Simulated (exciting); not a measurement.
# Mg K-edge absorption of MgF2, all-electron BSE

How far do the exchange and direct terms reshape the Mg K edge of MgF2?

Calculated with exciting sodium; X-ray absorption, core-level Bethe-Salpeter equation, exchange and statically screened direct term, Tamm-Dancoff, all-electron LAPW+lo LDA.

### Step 1. Set-up

It takes space group Pa-3 (No. 205, cubic). The conventional cell has a = 4.761 Å, b = 4.761 Å, c = 4.761 Å, α = 90.00°, β = 90.00°, γ = 90.00°. Nearest to Mg lie 6 F at 1.95 Å. F has 3 Mg at 1.95 Å nearest. Farther neighbours and most contacts between anions are not listed.

Structure file:

```xyz
12
Lattice="4.7615 0.0000 0.0000 0.0000 4.7615 0.0000 0.0000 0.0000 4.7615" Properties=species:S:1:pos:R:3 pbc="T T T"
Mg    0.0000    2.3807    2.3807
Mg    2.3807    2.3807    0.0000
Mg    2.3807    0.0000    2.3807
Mg    0.0000    0.0000    0.0000
F     1.6432    0.7376    4.0239
F     0.7376    4.0239    1.6432
F     4.0239    1.6432    0.7376
F     3.1183    3.1183    3.1183
F     3.1183    4.0239    0.7376
F     4.0239    0.7376    3.1183
F     0.7376    3.1183    4.0239
F     1.6432    1.6432    1.6432
```

Differences between curves are given as r.m.s. difference over r.m.s. height.

### Step 2. Ground state

The species files are the program's own, with muffin-tin radii set in the input.

File input.xml:

```
<input>
  <title>MgF2</title>
  <structure speciespath="." autormt="false" epslat="1.0e-5">
    <crystal>
      <basevect>8.9979309408 0.0000000000 0.0000000000</basevect>
      <basevect>0.0000000000 8.9979309408 0.0000000000</basevect>
      <basevect>0.0000000000 0.0000000000 8.9979309408</basevect>
    </crystal>
    <species speciesfile="Mg.xml" rmt="2.068">
      <atom coord="0.0000000000 0.5000000000 0.5000000000"/>
      <atom coord="0.5000000000 0.5000000000 0.0000000000"/>
      <atom coord="0.5000000000 0.0000000000 0.5000000000"/>
      <atom coord="0.0000000000 0.0000000000 0.0000000000"/>
    </species>
    <species speciesfile="F.xml" rmt="1.499">
      <atom coord="0.3451000000 0.1549000000 0.8451000000"/>
      <atom coord="0.1549000000 0.8451000000 0.3451000000"/>
      <atom coord="0.8451000000 0.3451000000 0.1549000000"/>
      <atom coord="0.6549000000 0.6549000000 0.6549000000"/>
      <atom coord="0.6549000000 0.8451000000 0.1549000000"/>
      <atom coord="0.8451000000 0.1549000000 0.6549000000"/>
      <atom coord="0.1549000000 0.6549000000 0.8451000000"/>
      <atom coord="0.3451000000 0.3451000000 0.3451000000"/>
    </species>
  </structure>
  <groundstate do="fromscratch" xctype="LDA_PW" ngridk="3 3 3" rgkmax="6.5" gmaxvr="14" nempty="8" swidth="0.001" maxscl="100" epsengy="1e-5"/>
</input>
```

The run is started by

```console
$ OMP_NUM_THREADS=1 mpirun -n 2 exciting
```

The program printed:

```text
EXCITING SODIUM started
********************************************************************************
* Ground-state run starting from atomic densities                              *
********************************************************************************
+ Starting initialization                                                      +
 Lattice vectors (cartesian) :
      8.9979309408      0.0000000000      0.0000000000
      0.0000000000      8.9979309408      0.0000000000
      0.0000000000      0.0000000000      8.9979309408
 Reciprocal lattice vectors (cartesian) :
      0.6982922350      0.0000000000      0.0000000000
      0.0000000000      0.6982922350      0.0000000000
      0.0000000000      0.0000000000      0.6982922350
 Unit cell volume                           :     728.4973341927
 Brillouin zone volume                      :       0.3404957051
 Species :    1 (Mg)
     parameters loaded from                 :    Mg.xml
     name                                   :    magnesium
     nuclear charge                         :     -12.00000000
     electronic charge                      :      12.00000000
     atomic mass                            :   44305.30463000
     muffin-tin radius                      :       2.06800000
     # of radial points in muffin-tin       :     300
     atomic positions (lattice) :
       1 :   0.00000000  0.00000000  0.00000000
       2 :   0.50000000  0.00000000  0.50000000
       3 :   0.50000000  0.50000000  0.00000000
       4 :   0.00000000  0.50000000  0.50000000
 Species :    2 (F)
     parameters loaded from                 :    F.xml
     name                                   :    fluorine
     nuclear charge                         :      -9.00000000
     electronic charge                      :       9.00000000
     atomic mass                            :   34631.97043000
     muffin-tin radius                      :       1.49900000
     # of radial points in muffin-tin       :     250
     atomic positions (lattice) :
       1 :   0.34510000  0.65490000  0.34510000
       2 :   0.15490000  0.34510000  0.84510000
       3 :   0.84510000  0.84510000  0.65490000
       4 :   0.65490000  0.15490000  0.15490000
       5 :   0.65490000  0.34510000  0.65490000
       6 :   0.84510000  0.65490000  0.15490000
       7 :   0.15490000  0.15490000  0.34510000
       8 :   0.34510000  0.84510000  0.84510000
 Total number of atoms per unit cell        :      12
 Spin treatment                             :    spin-unpolarised
 Number of Bravais lattice symmetries       :      48
 Number of crystal symmetries               :      24
 k-point grid                               :       3    3    3
 Total number of k-points                   :       4
 k-point set is reduced with crystal symmetries
 R^MT_min * |G+k|_max (rgkmax)              :       6.50000000
 Species with R^MT_min                      :       2 (F)
 Maximum |G+k| for APW functions            :       4.33622415
 Maximum |G| for potential and density      :      14.00000000
 G-vector grid sizes                        :      45    45    45
 Total number of G-vectors                  :   33641
 Maximum angular momentum used for
     APW functions                          :       8
     computing H and O matrix elements      :       8
     potential and density                  :       8
     inner part of muffin-tin               :       2
 Total nuclear charge                       :    -120.00000000
 Total electronic charge                    :     120.00000000
 Total core charge                          :      24.00000000
 Total valence charge                       :      96.00000000
 Number of empty states                     :       8
 Total number of valence states             :      57
 Maximum Hamiltonian size                   :    1093
 Maximum number of plane-waves              :    1021
 Total number of local-orbitals             :      72
 Exchange-correlation type                  :       3
     Perdew-Wang, Phys. Rev. B 45, 13244 (1992)
 Smearing scheme                            :    Gaussian
 Smearing width                             :       0.00100000
 Using multisecant Broyden potential mixing
+ Ending initialization                                                        +
********************************************************************************
* Groundstate module started                                                   *
********************************************************************************
 Output level for this task is set to normal
+ Self-consistent loop started                                                 +
 Density and potential initialised from atomic data
+ SCF iteration number :    1                                                  +
 Total energy                               :     -1607.23116331
 _______________________________________________________________
 Fermi energy                               :         0.12210824
 Kinetic energy                             :      1589.32753643
 Coulomb energy                             :     -3053.20165898
 Exchange energy                            :      -134.40371901
 Correlation energy                         :        -8.95332175
 DOS at Fermi energy (states/Ha/cell)       :         0.00000000
 Electron charges :
     core                                   :        24.00000000
     core leakage                           :         0.00000028
     valence                                :        96.00000000
     interstitial                           :        12.20751005
     charge in muffin-tin spheres :
                  atom     1    Mg          :        10.45824654
                  atom     2    Mg          :        10.45824654
                  atom     3    Mg          :        10.45824654
                  atom     4    Mg          :        10.45824654
                  atom     5     F          :         8.24493798
                  atom     6     F          :         8.24493798
                  atom     7     F          :         8.24493798
                  atom     8     F          :         8.24493798
                  atom     9     F          :         8.24493798
                  atom    10     F          :         8.24493798
                  atom    11     F          :         8.24493798
                  atom    12     F          :         8.24493798
     total charge in muffin-tins            :       107.79248995
     total charge                           :       120.00000000
 Estimated fundamental gap                  :         0.34162541
        valence-band maximum at    1      0.0000  0.0000  0.0000
     conduction-band minimum at    1      0.0000  0.0000  0.0000
[... further iterations ...]
| Convergence targets achieved. Performing final SCF iteration                 +
 Total energy                               :     -1593.83670591
 _______________________________________________________________
 Fermi energy                               :         0.17108696
 Kinetic energy                             :      1592.16694515
 Coulomb energy                             :     -3044.09028997
 Exchange energy                            :      -133.01328224
 Correlation energy                         :        -8.90007885
 DOS at Fermi energy (states/Ha/cell)       :         0.00000000
 Electron charges :
     core                                   :        24.00000000
     core leakage                           :         0.00000028
     valence                                :        96.00000000
     interstitial                           :        13.59261997
     charge in muffin-tin spheres :
                  atom     1    Mg          :        10.56038522
                  atom     2    Mg          :        10.56038522
                  atom     3    Mg          :        10.56038522
                  atom     4    Mg          :        10.56038522
                  atom     5     F          :         8.02072990
                  atom     6     F          :         8.02072990
                  atom     7     F          :         8.02072990
                  atom     8     F          :         8.02072990
                  atom     9     F          :         8.02072990
                  atom    10     F          :         8.02072990
                  atom    11     F          :         8.02072990
                  atom    12     F          :         8.02072990
     total charge in muffin-tins            :       106.40738003
     total charge                           :       120.00000000
 Estimated fundamental gap                  :         0.27942778
        valence-band maximum at    1      0.0000  0.0000  0.0000
     conduction-band minimum at    1      0.0000  0.0000  0.0000
+ Self-consistent loop stopped                                                 +
 STATE.OUT is written
********************************************************************************
* Groundstate module stopped                                                   *
********************************************************************************
 Total time spent (seconds)                 :       109.36
- CAUTION! Warnings have been written in file WARNING.OUT !                    -
| EXCITING SODIUM stopped                                                      =
```

It took 1.9 min on 2 MPI ranks of Arm Neoverse V2, shared host.

The warnings file holds hints only, no warning.

The mesh shows a gap of 7.60 eV. Core levels (Dirac, from the valence top):

| atom | level | energy (eV) |
| --- | --- | --- |
| Mg | 1s1/2 | -1243.7 |
| F | 1s1/2 | -647.0 |

### Step 3. A richer basis for the empty states

Each species file gets more local orbitals, built from u and its energy derivative at 0.15 Ha and u at 0.9 Ha.

input.xml is that of step 2.

File SPECIES.xml, added lines:

```
<lo l="L">  <!-- L = 0, 1, 2 -->
  <wf matchingOrder="0" trialEnergy="0.1500" searchE="false"/>
  <wf matchingOrder="1" trialEnergy="0.1500" searchE="false"/>
  <wf matchingOrder="0" trialEnergy="0.9000" searchE="false"/>
</lo>
```

The run is started by

```console
$ OMP_NUM_THREADS=1 mpirun -n 2 exciting
```

The program printed:

```text
EXCITING SODIUM started
********************************************************************************
* Ground-state run starting from atomic densities                              *
********************************************************************************
+ Starting initialization                                                      +
[... lattice and species ...]
 Spin treatment                             :    spin-unpolarised
 Number of Bravais lattice symmetries       :      48
[...]
+ Self-consistent loop stopped                                                 +
 STATE.OUT is written
********************************************************************************
* Groundstate module stopped                                                   *
********************************************************************************
 Total time spent (seconds)                 :       102.36
- CAUTION! Warnings have been written in file WARNING.OUT !                    -
| EXCITING SODIUM stopped                                                      =
[key lines of the parts left out:]
Total energy                               :     -1593.84105171
Fermi energy                               :         0.17174351
```

The job ended after 1.7 min (2 MPI ranks).

Against the first ground state the total energy moves by -10 meV an atom and the gap by -0.01 eV.

(Continued in part 2 of 2.)

[Banner, clock and machine lines of the logs are left out without a mark of their own.]

[Logs are printed without paths, hosts, clocks, repeated set-up lines and the standing remarks that a program may print on its own settings, such as how far it seeks lower states.]

[Hosts, paths, dates, database ids (printed as entryN), source tags and the programs' standing remarks are cut or masked in the printed files.]
